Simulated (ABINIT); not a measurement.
## Quasiparticle gap of NaH (Fm-3m) in ABINIT

Aim: the G0W0 gap of NaH (Fm-3m) on PBE, step by step.

Calculated with ABINIT 10.8.3; PBE and many-body steps on it, plane waves.

### 1. The structure

It takes space group Fm-3m (No. 225, cubic). The conventional cell has a = 4.773 Å, b = 4.773 Å, c = 4.773 Å, α = 90.00°, β = 90.00°, γ = 90.00°. Nearest to Na lie 6 H at 2.39 Å. Nearest to H lie 6 Na at 2.39 Å. Farther neighbours are not listed.

Coordinates:

```cif
data_structure
_symmetry_space_group_name_H-M 'P 1'
_symmetry_Int_Tables_number 1
_cell_length_a 3.3749
_cell_length_b 3.3749
_cell_length_c 3.3749
_cell_angle_alpha 60.000
_cell_angle_beta 60.000
_cell_angle_gamma 60.000
_cell_volume 27.18
loop_
_atom_site_label
_atom_site_type_symbol
_atom_site_fract_x
_atom_site_fract_y
_atom_site_fract_z
_atom_site_occupancy
Na1 Na 0.00000 0.00000 0.00000 1
H2 H 0.50000 0.50000 0.50000 1
```

The cell and positions are those that the Materials Project relaxed with its own functionals (PBE, PBE+U or r2SCAN), kept fixed.

### 2. Ground state

This step: ABINIT 10.8.3; DFT, PBE, plane waves, norm-conserving pseudopotentials.

The ground-state density comes first.

run.abi reads:

```
acell 3*1.0 Angstrom
rprim 
  -0.000000000000 2.386421665200 2.386421665200
  2.386421665200 -0.000000000000 2.386421665200
  2.386421665200 2.386421665200 -0.000000000000
ntypat 2
znucl 11 1
natom 2
typat 1 2
xred 
  0.000000000000 0.000000000000 0.000000000000
  0.500000000000 0.500000000000 0.500000000000
pp_dirpath "pseudos"
pseudos "Na.upf, H.upf"
ecut 38
ngkpt 8 8 8
nshiftk 1
shiftk 0 0 0
kptopt 1
chksymbreak 0
nband 10
occopt 1
tolvrs 1e-10
nstep 60
prtwf 0
optforces 0
optstress 0
indata_prefix "in"
outdata_prefix "out"
tmpdata_prefix "tmp"
```

On the command line:

```console
OMP_NUM_THREADS=1 mpirun -n 4 abinit run.abi > log
```

Numbers of over 12 decimals in the logs are rounded to 6 here.

The program printed:

```text
.Version 10.8.3 of ABINIT. v10.8.2 released Aug 2026.

 Symmetries : space group Fm -3 m (#225); Bravais cF (face-center cubic)
================================================================================
 Values of the parameters that define the memory need of the present run
     intxc =       0    ionmov =       0      iscf =       7    lmnmax =       4
     lnmax =       4     mgfft =      36  mpssoang =       2    mqgrid =    3001
     natom =       2  nloc_mem =       1    nspden =       1   nspinor =       1
    nsppol =       1      nsym =      48    n1xccc =       0    ntypat =       2
    occopt =       1   xclevel =       2
-    mband =          10        mffmem =           1         mkmem =           8
       mpw =        2068          nfft =       46656          nkpt =          29
================================================================================
  Rough estimation (10% accuracy) of disk space for files :
================================================================================

--------------------------------------------------------------------------------
------------- Echo of variables that govern the present computation ------------
--------------------------------------------------------------------------------
 -outvars: echo values of preprocessed input variables --------
            acell      1.8897261259E+00  1.8897261259E+00  1.8897261259E+00 Bohr

      chksymbreak           0
             ecut      3.80000000E+01 Hartree
-          fftalg         312

              ixc     -101130
              kpt      0.00000000E+00  0.00000000E+00  0.00000000E+00
                       1.25000000E-01  0.00000000E+00  0.00000000E+00
                       2.50000000E-01  0.00000000E+00  0.00000000E+00
                       3.75000000E-01  0.00000000E+00  0.00000000E+00
                       5.00000000E-01  0.00000000E+00  0.00000000E+00
                       1.25000000E-01  1.25000000E-01  0.00000000E+00
                       2.50000000E-01  1.25000000E-01  0.00000000E+00
                       3.75000000E-01  1.25000000E-01  0.00000000E+00
                       5.00000000E-01  1.25000000E-01  0.00000000E+00
   [... 18 further rows ...]
                      -3.75000000E-01  5.00000000E-01  1.25000000E-01
                      -2.50000000E-01  5.00000000E-01  2.50000000E-01
         kptrlatt        8    0    0      0    8    0      0    0    8
          kptrlen      5.10212431E+01
P           mkmem           8
            natom           2
            nband          10
            ngfft          36      36      36
             nkpt          29
            nstep          60
             nsym          48
           ntypat           2
              occ      2.000000  2.000000  2.000000  2.000000  2.000000  0.000000
                       0.000000  0.000000  0.000000  0.000000
        optforces           0
        optstress           0
            prtwf           0
            rprim     -0.0000000000E+00  2.3864216652E+00  2.3864216652E+00
[...]
spgroup         225

           tolvrs      1.00000000E-10

             xred      0.0000000000E+00  0.0000000000E+00  0.0000000000E+00
[...]
znucl       11.00000    1.00000

================================================================================

 chkinp: Checking input parameters for consistency.

================================================================================
== DATASET  1 ==================================================================
-   mpi_nproc: 4, omp_nthreads: 1 (-1 if OMP is not activated)

--- !DatasetInfo
iteration_state: {dtset: 1, }
dimensions: {natom: 2, nkpt: 29, mband: 10, nsppol: 1, nspinor: 1, nspden: 1, mpw: 2068, }
cutoff_energies: {ecut:  38.0, pawecutdg:  -1.0, }
electrons: {nelect:   1.00000000E+01, charge:   0.00000000E+00, occopt:   1.00000000E+00, tsmear:   1.00000000E-02, }

 Real(R)+Recip(G) space primitive vectors, cartesian coordinates (Bohr,Bohr^-1):
 R(1)=  0.0000000  4.5096834  4.5096834  G(1)= -0.1108725  0.1108725  0.1108725
 R(2)=  4.5096834  0.0000000  4.5096834  G(2)=  0.1108725 -0.1108725  0.1108725
 R(3)=  4.5096834  4.5096834  0.0000000  G(3)=  0.1108725  0.1108725 -0.1108725
 Unit cell volume ucvol=  1.8342906E+02 bohr^3
 Angles (23,13,12)=  6.00000000E+01  6.00000000E+01  6.00000000E+01 degrees

 getcut: wavevector=  0.0000  0.0000  0.0000  ngfft=  36  36  36
         ecut(hartree)=     38.000   => boxcut(ratio)=   2.03416

--- Pseudopotential description ------------------------------------------------
- Na Generated using ONCVPSP code by D. R. Hamann
- 11.00000   9.00000  171031                  znucl, zion, pspdat
12 -101130 1 -1 1992                          pspcod,pspxc,lmax,lloc,mmax
     nproj     2     2
  pspatm : epsatm=    9.36084378
         --- l  ekb(1:nproj) -->
[...]
pspatm: atomic psp has been read  and splines computed

- H Generated using ONCVPSP code by D. R. Hamann
-  1.00000   1.00000  171031                  znucl, zion, pspdat
12 -101130 1 -1 1166                          pspcod,pspxc,lmax,lloc,mmax
     nproj     2     1
  pspatm : epsatm=    0.36186929
         --- l  ekb(1:nproj) -->
             0   -1.701123   -0.534484
             1   -0.503321
 pspatm: atomic psp has been read  and splines computed

   9.72271307E+01                                ecore*ucvol(ha*bohr**3)
--------------------------------------------------------------------------------

_setup2: Arith. and geom. avg. npw (full set) are    2052.658    2052.646

================================================================================

--- !BeginCycle
iteration_state: {dtset: 1, }
solver: {iscf: 7, nstep: 60, nline: 4, wfoptalg: 0, }
tolerances: {tolvrs: 1.00E-10, }

     iter   Etot(hartree)      deltaE(h)  residm     vres2
 ETOT  1  -46.291529577558    -4.629E+01 3.350E-02 7.365E+01
 ETOT  2  -46.311239076896    -1.971E-02 1.175E-03 1.482E+00
 ETOT  3  -46.311321910659    -8.283E-05 1.099E-04 2.517E-02
 ETOT  4  -46.311322770403    -8.597E-07 4.265E-05 5.223E-03
 ETOT  5  -46.311323866147    -1.096E-06 4.441E-06 9.458E-05
 ETOT  6  -46.311323869174    -3.027E-09 6.525E-06 1.708E-06
 ETOT  7  -46.311323869364    -1.902E-10 3.206E-07 1.550E-08
 ETOT  8  -46.311323869363     1.812E-12 8.950E-07 4.010E-10
 ETOT  9  -46.311323869365    -2.707E-12 4.204E-08 1.143E-12

 At SCF step    9       vres2   =  1.14E-12 < tolvrs=  1.00E-10 =>converged.

--- !ResultsGS
iteration_state: {dtset: 1, }
comment   : Summary of ground state results
lattice_vectors:
- [ -0.0000000,   4.5096834,   4.5096834, ]
- [  4.5096834,  -0.0000000,   4.5096834, ]
- [  4.5096834,   4.5096834,  -0.0000000, ]
lattice_lengths: [   6.37766,    6.37766,    6.37766, ]
lattice_angles: [ 60.000,  60.000,  60.000, ] # degrees, (23, 13, 12)
lattice_volume:   1.8342906E+02
convergence: {deltae: -2.707E-12, res2:  1.143E-12, residm:  4.204E-08, diffor:  0.000E+00, }
etotal    :  -4.63113239E+01
entropy   :   0.00000000E+00
fermie    :  -1.85221226E-02
cartesian_stress_tensor: null
pressure_GPa: null
xred      :
- [  0.0000E+00,   0.0000E+00,   0.0000E+00, Na]
- [  5.0000E-01,   5.0000E-01,   5.0000E-01,  H]
cartesian_forces: null
force_length_stats: {min: null, max: null, mean: null, }

 Integrated electronic density in atomic spheres:
 ------------------------------------------------
 Atom  Sphere_radius  Integrated_density
    1        2.00000          7.95583987
    2        2.00000          1.20983588
================================================================================

 ----iterations are completed or convergence reached----

 Mean square residual over all n,k,spin=   24.582E-11; max=  42.037E-09
 reduced coordinates (array xred) for    2 atoms
       0.000000000000      0.000000000000      0.000000000000
       0.500000000000      0.500000000000      0.500000000000
 rms dE/dt=  0.0000E+00; max dE/dt=  0.0000E+00; dE/dt below (all hartree)
    1       0.000000000000      0.000000000000      0.000000000000
    2       0.000000000000      0.000000000000      0.000000000000

 cartesian coordinates (angstrom) at end:
    1      0.000000     0.000000     0.000000
    2      2.386422     2.386422     2.386422
 length scales=  1.889726125908  1.889726125908  1.889726125908 bohr
              =  1.000000000000  1.000000000000  1.000000000000 angstroms
 prteigrs : about to open file out_EIG
 Fermi (or HOMO) energy (hartree) =  -0.01852   Average Vxc (hartree)=  -0.28806
 Eigenvalues (hartree) for nkpt=  29  k points:
 kpt#   1, nband= 10, wtk=  0.00195, kpt=  0.0000  0.0000  0.0000 (reduced coord)
  -1.86278   -0.82977   -0.82977   -0.82977   -0.15514    0.37653    0.56757    0.56757
   0.56757    0.59999
 prteigrs : prtvol=0 or 1, do not print more k-points.

--- !EnergyTerms
iteration_state     : {dtset: 1, }
comment             : Components of total free energy in Hartree
kinetic             :  2.84203933901283E+01
hartree             :  1.82320670895163E+01
xc                  : -7.24742259390473E+00
Ewald energy        : -2.19291383513425E+01
psp_core            :  5.30053031163804E-01
local_psp           : -4.93951463479214E+01
non_local_psp       : -1.49221300870052E+01
total_energy        : -4.63113238693654E+01
total_energy_eV     : -1.26019532137202E+03
band_energy         : -8.83408900431499E+00

== END DATASET(S) ==============================================================
================================================================================

 -outvars: echo values of variables after computation  --------
           etotal     -4.6311323869E+01
            nband          10
             nkpt          29
          spgroup         225
 [... the other variables as echoed above ...]

 Calculation completed.
```

Elapsed: 6.3 s, on 4 MPI ranks of Intel Xeon Platinum 8488C (Sapphire Rapids), shared host; peak memory 0.3 GiB.

This step gave:

* total energy: -1260.1953 eV
* gap: 3.829 eV
* k of the valence top: -0.25, 0.5, 0.25
* k of the conduction bottom: 0.5, 0, 0
* least direct gap: 4.708 eV

The gap is indirect, with the least direct gap 0.88 eV higher.

[end of part 1 of 3]

[Paths, hosts, dates, memory and timing lines, banners, echoed tables and standing remarks are left out of the program output.]

[Logs are printed without paths, hosts, clocks, repeated set-up lines and the standing remarks that a program may print on its own settings, such as how far it seeks lower states.]

[Runs of the session that timed out or met a known fault of the program may be left out.]

[Hosts, paths, dates, database ids (printed as entryN), source tags and the programs' standing remarks are cut or masked in the printed files.]

[G0W0 gaps are taken among the corrected bands and points alone; a level outside them can change the order at an edge.]

[Where the unnamed code stands beside ABINIT at settings called matched, ABINIT's density can come from a denser mesh and the files from another edition; pairs whose starting gaps differed by over 0.03 eV were left out, so agreement reads better than it is.]
